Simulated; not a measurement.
**Magnetic state of Gd2BiO2 from several starts**

A self-consistent run ends on one state, which hangs on the start. Several orders of Gd2BiO2 are therefore started and their energies compared.

Method: PBEsol; plane-wave spin-polarised DFT, collinear, default PAW files, self-consistent single point.

In doubt: couplings from runs with rigid moments are approximate, which bears on exchange couplings and what follows from them.

### Step 1. The structure

Symmetry: I4/mmm, No. 139, tetragonal system. The conventional cell has a = 3.912 Å, b = 3.912 Å, c = 13.630 Å, α = 90.00°, β = 90.00°, γ = 90.00°. Nearest to Gd lie 4 O at 2.26 Å. Bi has 8 Gd at 3.58 Å nearest. Nearest to O lie 4 Gd at 2.26 Å. Farther neighbours and most contacts between anions are not listed.

Structure file:

```cif
data_structure
_symmetry_space_group_name_H-M 'I4/mmm'
_symmetry_Int_Tables_number 139
_cell_length_a 3.9120
_cell_length_b 3.9120
_cell_length_c 13.6303
_cell_angle_alpha 90.000
_cell_angle_beta 90.000
_cell_angle_gamma 90.000
_cell_volume 208.59
loop_
_atom_site_label
_atom_site_type_symbol
_atom_site_symmetry_multiplicity
_atom_site_Wyckoff_symbol
_atom_site_fract_x
_atom_site_fract_y
_atom_site_fract_z
_atom_site_occupancy
Gd1 Gd 4 e 0.50000 0.50000 0.16637 1
Bi1 Bi 2 a 0.00000 0.00000 0.00000 1
O1 O 4 d 0.00000 0.50000 0.25000 1
```

### Step 2. Order 1, typed as ferro ++

The density is converged from the given moments; the state reached depends on that start.

All moments start parallel, the simplest order.

Input file input.yaml:

```yaml
crystal:
  lattice:
    - [-1.95599604, 1.95599604, 6.81515531]
    - [1.95599604, -1.95599604, 6.81515531]
    - [1.95599604, 1.95599604, -6.81515531]
  atoms:
    - { symbol: Gd, position: [0.66636983, 0.66636983, 0.0], spin: 7.0 }
    - { symbol: Gd, position: [0.33363017, 0.33363017, 0.0], spin: 7.0 }
    - { symbol: Bi, position: [0.0, 0.0, 0.0] }
    - { symbol: O, position: [0.75, 0.25, 0.5] }
    - { symbol: O, position: [0.25, 0.75, 0.5] }
magnetization:
  spin_polarized: true
kpoints:
  mp_grid: { grid: [10, 10, 10] }
hamiltonian:
  xc: pbesol
scf:
  occupations: { method: fermi_dirac, width: 0.1 }
  lower_state_search: "off"
checkpoint:
  write: ground.run
  compress: false
  write_wavefunctions: false
  write_every: 100000
```

Run with:

```bash
$ dft run input.yaml --threads 4 --pin off --max-ram 8192MiB --backend cpu --events-out ev --progress --plain --runs-dir out
```

Numbers of over 12 decimals in the logs are rounded to 6 here.

The program printed:

```text
basis.fft_grid_basis auto: the FFT boxes are laid along the combinations [[1, 0, 1], [0, 1, 1], [0, 0, 1]] of the cell's own vectors, 3.912, 3.912 and 7.355 Å long. The dense box has 27×27×50 points. Along the cell's own vectors, as sized, it would have 50×50×50, 3.43 times as many. Of the 16 symmetry operations that the crystal satisfies within crystal.symmetry.tolerance (time reversal apart; of a slab, those that k [...]
Engine: dft, x86_64-unknown-linux-gnu
Pseudopotentials: kind: paw
Pseudopotential: Gd, paw, valence charge 18, recommended cutoff 420 eV (normal), Gd.paw
Pseudopotential: Bi, paw, valence charge 15, recommended cutoff 420 eV (normal), Bi.paw
Pseudopotential: O, paw, valence charge 6, recommended cutoff 420 eV (normal), O.paw
Functional definition: PBEsol
  exchange = pbesol_x
  correlation = pbesol_c
Crystal: 5 atoms, lattice volume = 104.297 Å³
Basis set: ecut = 420 eV, 2035 PW (Γ), FFT grids on a1+a3, a2+a3, a3
Bands: 47, of which v1, the nominal top of the filled ones, is band 32 counted from 1 (31 counted from 0)
Symmetry: 16 space group operations
Space group: I4/mmm (ITA 139), of the structure as read, at distance tolerance 4.7e-5 Å
Magnetic group: BNS 139.531 (UNI 1191), of the structure as read, at distance tolerance 4.7e-5 Å
k-points: 102 of 1000
Non-local potential: Gd, projectors of the file, l = 0: 3, l = 1: 2, l = 2: 2, l = 3: 3
Non-local potential: Bi, projectors of the file, l = 0: 2, l = 1: 2, l = 2: 2, l = 3: 2
Non-local potential: O, projectors of the file, l = 0: 2, l = 1: 2, l = 2: 1
PAW form: soft (Blöchl's): semilocal exchange-correlation on the pseudo side does not see the compensation charge
PAW frozen core: Gd, regenerated for the run's functional, and the local potential with it (the file was generated under x = pbe(κ = 0.804, μ = 0.219515), c = pbe(β = 0.066725))
PAW frozen core: Bi, regenerated for the run's functional, and the local potential with it (the file was generated under x = pbe(κ = 0.804, μ = 0.219515), c = pbe(β = 0.066725))
PAW frozen core: O, regenerated for the run's functional, and the local potential with it (the file was generated under x = pbe(κ = 0.804, μ = 0.219515), c = pbe(β = 0.066725))
PAW one-centre angular grid: Gd, 590 points (default); XC on 64 Gauss nodes
PAW one-centre angular grid: Bi, 590 points (default); XC on 64 Gauss nodes
PAW one-centre angular grid: O, 110 points (default); XC on 64 Gauss nodes
Initial density: superposition of atomic densities (chi_scale 0.1, normalization cell, long waves kept (reshape's long-wave potential 0.26 eV rms))
Starting moments: Σ|m| = 14 μB on 2 of 5 sites
Initial wavefunctions: pseudopotential atomic-orbital guess
Functional: x = pbesol(κ = 0.804, μ = 0.123457), c = pbesol(β = 0.046)
SCF iter   1: F=—  HF=-31826.461040 eV  |F-HF|=—  |Δ(HF+E_count)|=         —  Δρ=2.09e-1 (↑2.09e-1 ↓1.15e-1)  dr2=9.32e1  dr2_m=1.06e1  M=10.672 μB ∫|m|=10.673 μB  β_m=0.09  ethr=3.10e-3  ⟨swp⟩=5.8  Hψ=33236  notcnv=0
Mixer restart at iter 1: flushing history
preconditioner: auto → Kerker (q_TF=auto, 2.508 Å⁻¹)  [metal: Δε(μ)=0.001 eV  Ē_g=13.267 eV  σ=0.100 eV  W_gap=0.00  n_scr=32 (ndim 8)  ℏωp=27.9 eV  f_vac=0.000  D(μ)=22.25/eV (n_scr^D=400)]
spin=Collinear: Kerker preconditioning applied to the charge; magnetization (m = ρ↑ − ρ↓) channel mixes plain (no charge-response kernel on spin).
SCF iter   2: F=—  HF=-31823.350175 eV  |F-HF|=—  |Δ(HF+E_count)|=    3.11e0  Δρ=1.98e-1 (↑1.80e-1 ↓1.98e-1)  dr2=2.65e0  dr2_m=3.36e1  M=13.870 μB ∫|m|=14.055 μB  β_m=0.32  ethr=3.10e-3  ⟨swp⟩=3.5  Hψ=20553  notcnv=0  defer=591
Mixer restart at iter 2: flushing history
SCF iter   3: F=—  HF=-31822.745325 eV  |F-HF|=—  |Δ(HF+E_count)|=   6.05e-1  Δρ=1.41e-1 (↑1.27e-1 ↓1.41e-1)  dr2=2.03e0  dr2_m=1.66e1  M=13.832 μB ∫|m|=13.946 μB  β_m=0.56  ethr=3.10e-3  ⟨swp⟩=2.3  Hψ=20132  notcnv=0  defer=463
Mixer restart at iter 3: flushing history
SCF iter   4: F=—  HF=-31821.450608 eV  |F-HF|=—  |Δ(HF+E_count)|=    1.29e0  Δρ=7.26e-2 (↑6.13e-2 ↓7.26e-2)  dr2=1.24e0  dr2_m=4.01e0  M=13.820 μB ∫|m|=13.862 μB  β_m=0.87  ethr=3.10e-3  ⟨swp⟩=2.0  Hψ=18250  notcnv=0  defer=463
Mixer restart at iter 4: flushing history
SCF iter   5: F=—  HF=-31821.772129 eV  |F-HF|=—  |Δ(HF+E_count)|=   3.22e-1  Δρ=2.36e-2 (↑1.63e-2 ↓2.36e-2)  dr2=5.56e-1  dr2_m=2.38e-1  M=13.865 μB ∫|m|=13.875 μB  β_m=0.30  ethr=1.96e-3  ⟨swp⟩=2.1  Hψ=17371  notcnv=0  defer=503
Mixer restart at iter 5: flushing history
spin-set hold released at iteration 5 (site moments contracting): the magnetisation degrees of freedom join the quasi-Newton model from the next iteration; the mixer history was flushed
[...]
SCF iter   7: F=—  HF=-31828.137150 eV  |F-HF|=—  |Δ(HF+E_count)|=    3.15e0  Δρ=4.29e-3 (↑4.29e-3 ↓3.90e-3)  dr2=8.51e-2  dr2_m=2.66e-3  M=13.968 μB ∫|m|=14.011 μB  β_m=0.69  ethr=4.67e-4  ⟨swp⟩=2.1  Hψ=18209  notcnv=0  defer=500
SCF iter   8: F=—  HF=-31828.137671 eV  |F-HF|=—  |Δ(HF+E_count)|=   5.21e-4  Δρ=3.59e-3 (↑3.37e-3 ↓3.59e-3)  dr2=6.99e-2  dr2_m=1.29e-4  M=13.974 μB ∫|m|=14.024 μB  β_m=0.60  ethr=1.35e-4  ⟨swp⟩=2.8  Hψ=18331  notcnv=0  defer=481
SCF iter   9: F=—  HF=-31828.124581 eV  |F-HF|=—  |Δ(HF+E_count)|=   1.31e-2  Δρ=1.04e-3 (↑1.04e-3 ↓1.03e-3)  dr2=2.30e-2  dr2_m=2.10e-5  M=13.966 μB ∫|m|=14.010 μB  β_m=0.74  ethr=1.11e-4  ⟨swp⟩=2.2  Hψ=14548  notcnv=0  defer=465
SCF iter  10: F=—  HF=-31828.120839 eV  |F-HF|=—  |Δ(HF+E_count)|=   3.74e-3  Δρ=6.35e-4 (↑5.17e-4 ↓6.35e-4)  dr2=8.65e-3  dr2_m=2.94e-5  M=13.963 μB ∫|m|=14.006 μB  β_m=0.87  ethr=3.66e-5  ⟨swp⟩=2.0  Hψ=12673  notcnv=0  defer=458
SCF iter  11: F=—  HF=-31828.119280 eV  |F-HF|=—  |Δ(HF+E_count)|=   1.56e-3  Δρ=7.58e-4 (↑5.36e-4 ↓7.58e-4)  dr2=1.68e-3  dr2_m=3.04e-5  M=13.957 μB ∫|m|=13.997 μB  β_m=0.76  ethr=1.37e-5  ⟨swp⟩=2.4  Hψ=15292  notcnv=0  defer=455
SCF iter  12: F=—  HF=-31828.118440 eV  |F-HF|=—  |Δ(HF+E_count)|=   8.40e-4  Δρ=2.65e-4 (↑1.46e-4 ↓2.65e-4)  dr2=2.03e-4  dr2_m=9.07e-6  M=13.960 μB ∫|m|=14.001 μB  β_m=0.87  ethr=2.67e-6  ⟨swp⟩=2.0  Hψ=17016  notcnv=0  defer=455
SCF iter  13: F=—  HF=-31828.118486 eV  |F-HF|=—  |Δ(HF+E_count)|=   4.67e-5  Δρ=5.69e-5 (↑5.69e-5 ↓5.59e-5)  dr2=2.26e-5  dr2_m=1.80e-7  M=13.959 μB ∫|m|=14.001 μB  β_m=0.93  ethr=3.22e-7  ⟨swp⟩=2.0  Hψ=15561  notcnv=0  defer=455
SCF iter  14: F=—  HF=-31828.118488 eV  |F-HF|=—  |Δ(HF+E_count)|=   1.87e-6  Δρ=2.27e-5 (↑2.27e-5 ↓2.17e-5)  dr2=3.97e-6  dr2_m=9.97e-9  M=13.960 μB ∫|m|=14.001 μB  β_m=0.97  ethr=3.59e-8  ⟨swp⟩=2.0  Hψ=15692  notcnv=0  defer=455
SCF iter  15: F=—  HF=-31828.118489 eV  |F-HF|=—  |Δ(HF+E_count)|=   2.59e-7  Δρ=9.08e-6 (↑6.64e-6 ↓9.08e-6)  dr2=2.73e-7  dr2_m=8.26e-9  M=13.960 μB ∫|m|=14.001 μB  β_m=0.98  ethr=6.31e-9  ⟨swp⟩=2.0  Hψ=15546  notcnv=0  defer=455
SCF iter  16: F=-31828.118489 eV  HF=-31828.118489 eV  |F-HF|=7.88e-9  |Δ(HF+E_count)|=   5.31e-8  Δρ=1.89e-6 (↑1.89e-6 ↓1.83e-6)  dr2=1.76e-8  dr2_m=1.96e-10  M=13.960 μB ∫|m|=14.001 μB  ethr=1.59e-10  ⟨swp⟩=3.0  Hψ=23066  notcnv=0
SCF 1 converged in 16 iterations: F = -31828.118489 eV  dr2 = 1.76e-8
  greatest PAW one-centre occupation: 0.999 electrons in one spin orbital (limit 2), on the Gd atom at site 1 (counted from 0), in its partial waves of l = 0
SCF converged after 16 iterations
Magnetization: 13.9596 μB (38.4798 up, 24.5202 down)
Absolute magnetization: 14.0017 μB (∫|ρ↑−ρ↓|, with the PAW one-centre terms)
Spin contamination: 0.0604 ħ² per cell (⟨S²⟩ above its minimum at these occupations)
Per-site moments (μB) at R_I (Å): [(6.760899, 0.933864), (6.760899, 0.933864), (-0.016367, 1.475469), (0.00975476, 0.933864), (0.00975476, 0.933864)]
Free energy (F): -31828.118489 eV
Harris-Foulkes:  -31828.118489 eV  (|F-HF|=7.88e-9)
Internal energy: -31828.092542 eV  (E = F + TS)
E sigma→0 (E₀):  -31828.105515 eV
Entropy (-TS):   -0.025947 eV (-5.189 meV/atom)
Fermi energy:    12.129773 eV
--- Per-component energies (eV) ---
  E_band       = -100.025223
  E_kinetic    = 1460.847773
  E_local      = -6790.262697  (includes V_loc(G=0)·N_el)
  E_nonlocal   = 1242.585152
  E_hartree    = 2698.380598
  E_xc         = -760.533934
  E_vxc        = -837.801174  (∫ρ·V_xc dr)
  E_paw        = -23509.660107  (= ΣΔE_a)
  E_vpaw       = -572.164683  (= ΣTr[D̂ρ^β])
  E_aug_tail   = 0.004383  (compensation charges beyond the density's cutoff)
  E_ewald      = -6170.936381
  E_core_change = 1.482670  (= ΣΔE_core)
  E_smearing   = -0.025947  (= −TS)
  E_closure    = -0.000000  (closes the sum)
  Σ components = -31828.118489   (vs F -31828.118489, Δ=0.00e0)
```

Wall time 15 s (4 threads of AMD EPYC 7B13 (Zen 3), shared host); peak memory 0.93 GiB; 59 s of CPU time.

The column dr2 measures how far the density is from self-consistency, as an energy; F and HF (Harris–Foulkes) agree once it is small.

Site moment by atom:

| atom | site moment (μB) |
| --- | --- |
| Gd1 | 6.76 |
| Gd2 | 6.76 |
| Bi3 | -0.02 |
| O4 | 0.01 |
| O5 | 0.01 |

The run ends ferromagnetic, with moments up to 6.76 μB.

### Step 3. Start 2: antiferro +−

Now an order with opposed moments, at the same cutoff and smearing.

input.yaml, as its differences from that of step 2:

```diff
@@ -7,3 +7,3 @@
     - { symbol: Gd, position: [0.66636983, 0.66636983, 0.0], spin: 7.0 }
-    - { symbol: Gd, position: [0.33363017, 0.33363017, 0.0], spin: 7.0 }
+    - { symbol: Gd, position: [0.33363017, 0.33363017, 0.0], spin: -7.0 }
     - { symbol: Bi, position: [0.0, 0.0, 0.0] }
```

The program printed:

```text
[...]
Crystal: 5 atoms, lattice volume = 104.297 Å³
Basis set: ecut = 420 eV, 2035 PW (Γ), FFT grids on a1+a3, a2+a3, a3
Bands: 47, of which v1, the nominal top of the filled ones, is band 32 counted from 1 (31 counted from 0)
Symmetry: 8 space group operations
[...]
k-points: 102 of 1000 (time reversal used)
[...]
Starting moments: Σ|m| = 14 μB on 2 of 5 sites
Starting magnetic order: antiferromagnet; an inversion exchanges its spin sublattices: spin-degenerate at every k-point
[...]
SCF iter   1: F=—  HF=-31826.784606 eV  |F-HF|=—  |Δ(HF+E_count)|=         —  Δρ=1.70e-1 (↑1.70e-1 ↓1.70e-1)  dr2=9.63e1  dr2_m=1.01e1  M=-0.000 μB ∫|m|=10.277 μB  β_m=0.09  ethr=3.10e-3  ⟨swp⟩=5.4  Hψ=33025  notcnv=0  defer=190
[...]
SCF iter  18: F=-31828.135325 eV  HF=-31828.135325 eV  |F-HF|=3.64e-12  |Δ(HF+E_count)|=   8.98e-9  Δρ=9.46e-7 (↑9.40e-7 ↓9.46e-7)  dr2=3.88e-9  dr2_m=3.92e-11  M=-0.000 μB ∫|m|=14.011 μB  ethr=7.58e-11  ⟨swp⟩=1.0  Hψ=24080  notcnv=0
SCF 1 converged in 18 iterations: F = -31828.135325 eV  dr2 = 3.88e-9
[...]
SCF converged after 18 iterations
an eigenvalue changed by more than its tolerance at an iteration that met the thresholds in force, so the SCF went on 1 time: the last check found none over its tolerance
Magnetization: -0.0000 μB (31.5000 up, 31.5000 down)
Absolute magnetization: 14.0119 μB (∫|ρ↑−ρ↓|, with the PAW one-centre terms)
[...]
Per-site moments (μB) at R_I (Å): [(6.757980, 0.933864), (-6.757981, 0.933864), (1.2187199110872542e-8, 1.475469), (1.3658887044626387e-7, 0.933864), (1.3658886994722681e-7, 0.933864)]
Free energy (F): -31828.135325 eV
[...]
Internal energy: -31828.108847 eV  (E = F + TS)
E sigma→0 (E₀):  -31828.122086 eV
Entropy (-TS):   -0.026478 eV (-5.296 meV/atom)
Fermi energy:    12.137086 eV
[...]
```

Wall time 33 s (4 threads); peak memory 0.98 GiB.

Site moment by atom:

| atom | site moment (μB) |
| --- | --- |
| Gd1 | 6.76 |
| Gd2 | -6.76 |
| Bi3 | 0.00 |
| O4 | 0.00 |
| O5 | 0.00 |

The run ends antiferromagnetic, with moments up to 6.76 μB, 3.37 meV an atom below the first run in free energy.

### Step 4. Order 3, typed as antiferro q=(0,0,1/2) +−+−

Wavevectors q are in fractions of the reciprocal vectors of the first cell as typed.

This order needs a doubled cell of 10 atoms.

input.yaml, the sections that differ from step 3:

```yaml
crystal:
  lattice:
    - [-1.95599604, 1.95599604, 6.81515531]
    - [1.95599604, -1.95599604, 6.81515531]
    - [3.91199208, 3.91199208, -13.63031062]
  atoms:
    - { symbol: Gd, position: [0.66636983, 0.66636983, 0.0], spin: 7.0 }
    - { symbol: Gd, position: [0.66636983, 0.66636983, 0.5], spin: -7.0 }
    - { symbol: Gd, position: [0.33363017, 0.33363017, 0.0], spin: 7.0 }
    - { symbol: Gd, position: [0.33363017, 0.33363017, 0.5], spin: -7.0 }
    - { symbol: Bi, position: [0.0, 0.0, 0.0] }
    - { symbol: Bi, position: [0.0, 0.0, 0.5] }
    - { symbol: O, position: [0.75, 0.25, 0.25] }
    - { symbol: O, position: [0.75, 0.25, 0.75] }
    - { symbol: O, position: [0.25, 0.75, 0.25] }
    - { symbol: O, position: [0.25, 0.75, 0.75] }
kpoints:
  mp_grid: { grid: [10, 10, 5] }
# magnetization, hamiltonian, scf, checkpoint: as in step 3
```

The program printed:

```text
[...]
Crystal: 10 atoms, lattice volume = 208.594 Å³
Basis set: ecut = 420 eV, 4069 PW (Γ), FFT grids on a1+a2+a3, a2, −a1+a2
Bands: 93, of which v1, the nominal top of the filled ones, is band 63 counted from 1 (62 counted from 0)
[... 1 set-up line as in the run before ...]
[...]
k-points: 93 of 500
[...]
Starting moments: Σ|m| = 28 μB on 4 of 10 sites
[...]
Free energy (F): -63656.269196 eV
[...]
Internal energy: -63656.216235 eV  (E = F + TS)
E sigma→0 (E₀):  -63656.242715 eV
Entropy (-TS):   -0.052961 eV (-5.296 meV/atom)
Fermi energy:    12.133877 eV
[...]
[key lines of the parts left out:]
SCF converged after 16 iterations
Magnetization: 0.0000 μB (63.0000 up, 63.0000 down)
```

It took 33 s on 4 threads; peak memory 2.2 GiB; 2.1 min of CPU time.

Site moment by atom:

| atom | site moment (μB) |
| --- | --- |
| Gd1 | 6.76 |
| Gd2 | -6.76 |
| Gd3 | 6.76 |
| Gd4 | -6.76 |
| Bi5 | 0.00 |
| Bi6 | 0.00 |
| O7 | 0.00 |
| O8 | 0.00 |
| O9 | 0.00 |
| O10 | 0.00 |

The run ends antiferromagnetic, with moments up to 6.76 μB, 3.22 meV an atom below the first run in free energy.

### Step 5. Order 4, typed as antiferro q=(0,1/2,0) +−+−

A self-consistent run from these starting moments shows which magnetic state they lead to.

The cell is doubled to 10 atoms to hold this order.

This run holds the same structure in another cell (b 7.355 → 14.710 Å, c 14.710 → 7.355 Å).

input.yaml, the sections that differ from step 4:

```yaml
crystal:
  lattice:
    - [-1.95599604, 1.95599604, 6.81515531]
    - [3.91199208, -3.91199208, 13.63031062]
    - [1.95599604, 1.95599604, -6.81515531]
  atoms:
    - { symbol: Gd, position: [0.66636983, 0.333184915, 0.0], spin: 7.0 }
    - { symbol: Gd, position: [0.66636983, 0.833184915, 0.0], spin: -7.0 }
    - { symbol: Gd, position: [0.33363017, 0.166815085, 0.0], spin: 7.0 }
    - { symbol: Gd, position: [0.33363017, 0.666815085, 0.0], spin: -7.0 }
    - { symbol: Bi, position: [0.0, 0.0, 0.0] }
    - { symbol: Bi, position: [0.0, 0.5, 0.0] }
    - { symbol: O, position: [0.75, 0.125, 0.5] }
    - { symbol: O, position: [0.75, 0.625, 0.5] }
    - { symbol: O, position: [0.25, 0.375, 0.5] }
    - { symbol: O, position: [0.25, 0.875, 0.5] }
kpoints:
  mp_grid: { grid: [10, 5, 10] }
# magnetization, hamiltonian, scf, checkpoint: as in step 4
```

The program printed:

```text
[...]
Crystal: 10 atoms, lattice volume = 208.594 Å³
Basis set: ecut = 420 eV, 4075 PW (Γ), FFT grids on a1+a3, a2+2a3, a3
Bands: 93, of which v1, the nominal top of the filled ones, is band 63 counted from 1 (62 counted from 0)
Symmetry: 4 space group operations
[...]
k-points: 141 of 500
[...]
Starting moments: Σ|m| = 28 μB on 4 of 10 sites
[...]
Free energy (F): -63656.262207 eV
[...]
Internal energy: -63656.209519 eV  (E = F + TS)
E sigma→0 (E₀):  -63656.235863 eV
Entropy (-TS):   -0.052688 eV (-5.269 meV/atom)
Fermi energy:    12.137044 eV
[...]
[key lines of the parts left out:]
SCF converged after 16 iterations
Magnetization: 0.0000 μB (63.0000 up, 63.0000 down)
```

It took 56 s on 4 threads; peak memory 3 GiB.

The run ends antiferromagnetic, with moments up to 6.76 μB, 2.52 meV an atom below the first run in free energy.

### Step 6. Energies of the orders

Lowest of the starts tried; no proof of the ground state. Ranking, by row:

| typed order | final state | order kept | energy over the lowest (meV an atom) | energy (meV a magnetic atom) | largest moment (μB) | net moment (μB a cell) | atoms |
| --- | --- | --- | --- | --- | --- | --- | --- |
| antiferro +- | antiferromagnetic | yes | 0 | 0 | 6.758 | 0 | 5 |
| antiferro q=(0,0,1/2) +-+- | antiferromagnetic | yes | 0.145 | 0.363 | 6.756 | 0 | 10 |
| antiferro q=(0,1/2,0) +-+- | antiferromagnetic | yes | 0.844 | 2.111 | 6.759 | 0 | 10 |
| ferro ++ | ferromagnetic | yes | 3.367 | 8.418 | 6.761 | 13.96 | 5 |

### Step 7. Against a Heisenberg model

Couplings from a run on the lowest state (rigid moments), the nearest shells, then any above a tenth of the largest J:

| pair | distance (Å) | mean J (meV) | range within the shell (meV) |
| --- | --- | --- | --- |
| Gd–Gd | 3.58 | -1.11 | 0 |
| Gd–Gd | 3.91 | -0.604 | 0 |
| Gd–Gd | 4.54 | -0.229 | 0 |
| Gd–Gd | 5.53 | 0.0207 | 0 |
| Gd–Gd | 5.99 | 0.136 | 0 |
| Gd–Gd | 6.59 | 0.00367 | 0 |
| Gd–Gd | 7.15 | -0.0074 | 0 |
| Gd–Gd | 7.36 | 0.00308 | 0 |

With E = −Σ J e·e over ordered pairs, summed pair by pair out to 11.96 Å, the orders cost (meV a magnetic atom):

| typed order | self-consistent | from the couplings |
| --- | --- | --- |
| antiferro +- | 0.0 | 0.0 |
| antiferro q=(0,0,1/2) +-+- | 0.4 | 0.3 |
| antiferro q=(0,1/2,0) +-+- | 2.1 | 2.2 |
| ferro ++ | 8.4 | 8.2 |

### Step 8. Results

| Item | Value |
| --- | --- |
| lowest state found | antiferromagnetic (typed antiferro +−) |
| largest site moment in that state | 6.76 μB |
| net moment a cell in that state | 0 μB |
| next state | antiferromagnetic, 0.363 meV a magnetic atom higher |

What this shows: Of the runs that finished, the antiferromagnetic state from the start «antiferro +−» lies lowest, with moments up to 6.76 μB, 0.36 meV a magnetic atom below the next, another antiferromagnetic state. The two lowest states lie so close that the mesh, the functional or spin–orbit coupling could swap them. The moments on Gd change by no more than 1 % between the orders, so they keep their size. A coupling run on the lowest state with moments reads a negative rotation (-3.1 meV a cell at q = (0.20, 0.20, 0.30) of its cell, a point of a coarse mesh), so another order, collinear or not, may lie lower; for orders in the ranking the self-consistent energies outweigh this reading. The couplings rank the orders as the self-consistent runs do; the largest miss is 0.190 meV, on an order at 8.42 meV.

Caveats: Only free energies at a smearing of 0.1 eV are compared; with states at the Fermi level the differences shift at zero width. Only 4 distinct end states were reached, which is no proof of the ground state: further patterns and wavevectors are not in the ranking. The cell is a computed entry of a database, at its computed volume; whether it is the phase that this substance takes at low temperature was not checked, so the results belong to this structure alone. The program's own search for lower states was off in the run that this rests on. Without a U the 4f levels lie too near the Fermi level, which distorts moments, couplings and any orbital moment. The 4f shell is half filled, so it carries no orbital moment to first order.

[Logs and program files are shortened in this print: banners, set-up blocks, solver, clock and traceback lines can be left out without a mark of their own.]

[Logs are printed without paths, hosts, clocks, repeated set-up lines and the standing remarks that a program may print on its own settings, such as how far it seeks lower states.]

[Hosts, paths, dates, database ids (printed as entryN), source tags and the programs' standing remarks are cut or masked in the printed files.]

[Where a cell is said to come from a database of computed structures, the database is the Materials Project.]
